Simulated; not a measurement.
# KCeS2: parallel and opposed starts, part 2 of 2

A self-consistent run ends on one state, which hangs on the start. Several orders of KCeS2 are therefore started and their energies compared.

Plane-wave spin-polarised DFT; first run at PBE with U = 6 eV on Ce f; each input names its own settings.

So far. Step 2 (Start 1: ferro +): The run ends ferromagnetic, with moments up to 0.977 μB.

In doubt: a part-filled 4f shell, where there is one, can sit in one of many states (step 3), so energies may not be the lowest and differences between runs may mislead; couplings from runs with rigid moments are approximate, which bears on exchange couplings and what follows from them; derivatives with an open 4f shell can jump between states (in some of the runs), which bears on exchange couplings and what follows from them.

## 3. Start 2: antiferro q=(0,0,1/2) +−

Level of this step: PBE with U = 6 eV on Ce f; plane-wave spin-polarised DFT, collinear, default PAW files, self-consistent single point.

Wavevectors q are in fractions of the reciprocal vectors of the first cell as typed.

Opposed moments come next; the k mesh has the same density, so that energies compare.

The cell is doubled to 8 atoms to hold this order.

File input.yaml:

```yaml
crystal:
  lattice:
    - [2.1179186841, 1.2227809224, 7.3250765712]
    - [-2.1179186841, 1.2227809224, 7.3250765712]
    - [0.0, -4.8911236896, 14.6501531424]
  atoms:
    - { symbol: K, position: [0.5, 0.5, 0.25] }
    - { symbol: K, position: [0.5, 0.5, 0.75] }
    - { symbol: Ce, position: [0.0, 0.0, 0.0], spin: 1.0 }
    - { symbol: Ce, position: [0.0, 0.0, 0.5], spin: -1.0 }
    - { symbol: S, position: [0.26388192, 0.26388192, 0.13194096] }
    - { symbol: S, position: [0.26388192, 0.26388192, 0.63194096] }
    - { symbol: S, position: [0.73611808, 0.73611808, 0.36805904] }
    - { symbol: S, position: [0.73611808, 0.73611808, 0.86805904] }
magnetization:
  spin_polarized: true
kpoints:
  mp_grid: { grid: [6, 6, 3] }
hamiltonian:
  xc: pbe
  hubbard: { sites: [{ species: Ce, l: f, u_eff: 6.0 }] }
scf:
  occupations: { method: fermi_dirac, width: 0.02 }
  lower_state_search: "off"
checkpoint:
  write: ground.run
  compress: false
  write_wavefunctions: false
  write_every: 100000
```

The run is started by

```sh
$ dft run input.yaml --threads 2 --pin off --max-ram 5120MiB --backend cpu --events-out ev --progress --plain --runs-dir out
```

Numbers of over 12 decimals in the logs are rounded to 6 here.

The program printed:

```text
[...]
Crystal: 8 atoms, lattice volume = 227.641 Å³
Basis set: ecut = 420 eV, 4443 PW (Γ), FFT grids on a1−a2, a2, −a1−a2+a3
Bands: 42, of which v1, the nominal top of the filled ones, is band 33 counted from 1 (32 counted from 0)
Symmetry: 4 space group operations
[...]
k-points: 34 of 108
[...]
Starting moments: Σ|m| = 2 μB on 2 of 8 sites
Starting magnetic order: antiferromagnet; a translation exchanges its spin sublattices: spin-degenerate at every k-point
[...]
SCF iter   1: F=—  HF=-19852.828037 eV  |F-HF|=—  |Δ(HF+E_count)|=         —  Δρ=6.50e-2 (↑6.50e-2 ↓6.50e-2)  dr2=2.76e1  dr2_m=3.66e-1  M=0.000 μB ∫|m|=0.415 μB  β_m=0.30  ethr=3.10e-3  ⟨swp⟩=14.0  Hψ=8287  notcnv=0  defer=1
[...]
SCF iter  18: F=-19848.457790 eV  HF=-19848.457790 eV  |F-HF|=4.43e-8  |Δ(HF+E_count)|=   5.68e-7  Δρ=2.10e-6 (↑2.10e-6 ↓2.10e-6)  dr2=4.34e-8  dr2_m=4.12e-9  M=0.000 μB ∫|m|=2.158 μB  ethr=1.04e-10  ⟨swp⟩=7.1  Hψ=4981  notcnv=0
SCF 1, on 42 bands, converged in 18 iterations: F = -19848.457790 eV; the run's SCF on all bands comes behind
[...]
SCF converged after 18 iterations
Magnetization: 0.0000 μB (33.0000 up, 33.0000 down)
Absolute magnetization: 2.1195 μB (∫|ρ↑−ρ↓|, with the PAW one-centre terms)
[...]
Per-site moments (μB) at R_I (Å): [(1.5446320136021786e-16, 1.339493), (-1.548185321128247e-16, 1.339493), (0.978326, 1.189123), (-0.978326, 1.189123), (-0.00398897, 1.189123), (0.00398897, 1.189123), (0.00398897, 1.189123), (-0.00398897, 1.189123)]
Free energy (F): -19848.457790 eV
[...]
Internal energy: -19848.457790 eV  (E = F + TS)
E sigma→0 (E₀):  -19848.457790 eV
Fermi energy:    6.747845 eV
[...]
--- Band table (eV; the first three rows and the last of 68) ---
  k-point 0 ↑: bands = [... 29 lower, 5.1258, 5.3322, 5.5280, 5.5282, 8.4213, 9.0719, 9.0837, 9.5263, ... 5 higher]
  k-point 1 ↑: bands = [... 29 lower, 5.1314, 5.1576, 5.3324, 5.3917, 8.5514, 8.9217, 9.4893, 9.7391, ... 5 higher]
  k-point 2 ↑: bands = [... 29 lower, 4.7984, 5.0470, 5.3324, 5.3916, 8.8273, 8.8984, 9.4906, 9.7165, ... 5 higher]
  k-point 33 ↓: bands = [... 29 lower, 5.1561, 5.1672, 5.2257, 5.2647, 8.2136, 8.7876, 9.4982, 9.6415, ... 5 higher]
Bands: 52, of which v1, the nominal top of the filled ones, is band 33 counted from 1 (32 counted from 0)
[...]
SCF iter   1: F=—  HF=-19848.458078 eV  |F-HF|=—  |Δ(HF+E_count)|=         —  Δρ=2.13e-6 (↑2.13e-6 ↓2.13e-6)  dr2=3.86e-8  dr2_m=4.11e-9  M=0.000 μB ∫|m|=2.158 μB  β_m=0.30  ethr=2.22e-7  ⟨swp⟩=3.9  Hψ=13345  notcnv=0
eigensolver tolerance schedule: the retry pair's looser diagonalisation over-reported the residual by 3797.48 of it (diagonalisation noise at 0.37 of the residual, at the tolerance the schedule requests for it); recorded, not acted on — ethr = c·dr2/N_el stays at c = 1.0e-1
[...]
SCF iter   2: F=—  HF=-19848.457790 eV  |F-HF|=—  |Δ(HF+E_count)|=   2.88e-4  Δρ=1.89e-6 (↑1.89e-6 ↓1.89e-6)  dr2=2.56e-8  dr2_m=3.71e-9  M=0.000 μB ∫|m|=2.158 μB  β_m=0.65  ethr=5.85e-11  ⟨swp⟩=8.8  Hψ=7967  notcnv=0
SCF iter   3: F=-19848.457790 eV  HF=-19848.457790 eV  |F-HF|=6.88e-9  |Δ(HF+E_count)|=   1.79e-7  Δρ=1.53e-6 (↑1.53e-6 ↓1.53e-6)  dr2=1.82e-8  dr2_m=1.71e-9  M=0.000 μB ∫|m|=2.158 μB  ethr=3.88e-11  ⟨swp⟩=1.1  Hψ=4821  notcnv=0
SCF 2 converged in 3 iterations: F = -19848.457790 eV  dr2 = 1.82e-8
SCF converged after 21 iterations (18 of them on 42 bands)
Magnetization: 0.0000 μB (33.0000 up, 33.0000 down)
Absolute magnetization: 2.1195 μB (∫|ρ↑−ρ↓|, with the PAW one-centre terms)
[...]
Per-site moments (μB) at R_I (Å): [(1.433666800746744e-16, 1.339493), (-1.4372560077586146e-16, 1.339493), (0.978327, 1.189123), (-0.978327, 1.189123), (-0.00398851, 1.189123), (0.00398851, 1.189123), (0.00398851, 1.189123), (-0.00398851, 1.189123)]
Free energy (F): -19848.457790 eV
[...]
Internal energy: -19848.457790 eV  (E = F + TS)
E sigma→0 (E₀):  -19848.457790 eV
Fermi energy:    6.747896 eV
[...]
--- Band table (eV; the first three rows and the last of 68) ---
  k-point 0 ↑: bands = [... 29 lower, 5.1259, 5.3323, 5.5281, 5.5283, 8.4213, 9.0720, 9.0837, 9.5263, ... 15 higher]
  k-point 1 ↑: bands = [... 29 lower, 5.1315, 5.1577, 5.3324, 5.3917, 8.5514, 8.9217, 9.4894, 9.7392, ... 15 higher]
  k-point 2 ↑: bands = [... 29 lower, 4.7984, 5.0471, 5.3325, 5.3917, 8.8273, 8.8985, 9.4906, 9.7165, ... 15 higher]
  k-point 33 ↓: bands = [... 29 lower, 5.1562, 5.1673, 5.2258, 5.2648, 8.2136, 8.7876, 9.4983, 9.6415, ... 15 higher]
Occupation matrices written to <dir>
```

Run time: 48 s. Hardware: 2 threads of Arm Neoverse V1, shared host; peak memory 0.99 GiB; 95 s of CPU time.

Site moment by atom:

```tsv
atom	site moment (μB)
K1	0.000
K2	0.000
Ce3	0.978
Ce4	-0.978
S5	-0.004
S6	0.004
S7	0.004
S8	-0.004
```

The run ends antiferromagnetic, with moments up to 0.978 μB, 0.0790 meV an atom below the first run in free energy.

## 4. Energies of the orders

Lowest of the starts tried; no proof of the ground state. Ranking, by row:

```tsv
typed order	final state	order kept	energy over the lowest (meV an atom)	energy (meV a magnetic atom)	largest moment (μB)	net moment (μB a cell)	atoms
antiferro q=(0,0,1/2) +-	antiferromagnetic	yes	0	0	0.978	0	8
ferro +	ferromagnetic	yes	0.079	0.316	0.977	1	4
```

## 5. Outcome

```
lowest state found                : antiferromagnetic (typed antiferro q=(0,0,1/2) +−)
largest site moment in that state : 0.978 μB
net moment a cell in that state   : 0 μB
next state                        : ferromagnetic, 0.316 meV a magnetic atom higher
```

Of the runs that finished, the antiferromagnetic state from the start «antiferro q=(0,0,1/2) +−» lies lowest, with moments up to 0.978 μB, 0.32 meV a magnetic atom below the next, a ferromagnetic state. The two lowest states lie so close that the mesh, the functional or spin–orbit coupling could swap them. The moments on Ce change by no more than 1 % between the orders, so they keep their size. A coupling run on the lowest state with moments reads a negative rotation (-0.096 meV a cell at q = (0.12, -0.12, 0.00) of its cell, a point of a coarse mesh), so another order, collinear or not, may lie lower; for orders in the ranking the self-consistent energies outweigh this reading.

To bear in mind: Only 2 distinct collinear end states were compared; further patterns, canted and longer-period orders are not in the ranking. The cell is a computed entry of a database, at its computed volume; whether it is the phase that this substance takes at low temperature was not checked, so the results belong to this structure alone. The program's own search for lower states was off in the run that this rests on. Compounds of Ce, Sm and Yb can be of mixed valence; a U then imposes a local moment that the real crystal need not have. Open f shells have many stationary orbital fillings and no spin–orbit coupling acts here, so the state need not be the lowest and spin-only moments miss the orbital part.

[Logs and program files are shortened in this print: banners, set-up blocks, solver, clock and traceback lines can be left out without a mark of their own.]

[Logs are printed without paths, hosts, clocks, repeated set-up lines and the standing remarks that a program may print on its own settings, such as how far it seeks lower states.]

[Hosts, paths, dates, database ids (printed as entryN), source tags and the programs' standing remarks are cut or masked in the printed files.]

[Where a cell is said to come from a database of computed structures, the database is the Materials Project.]
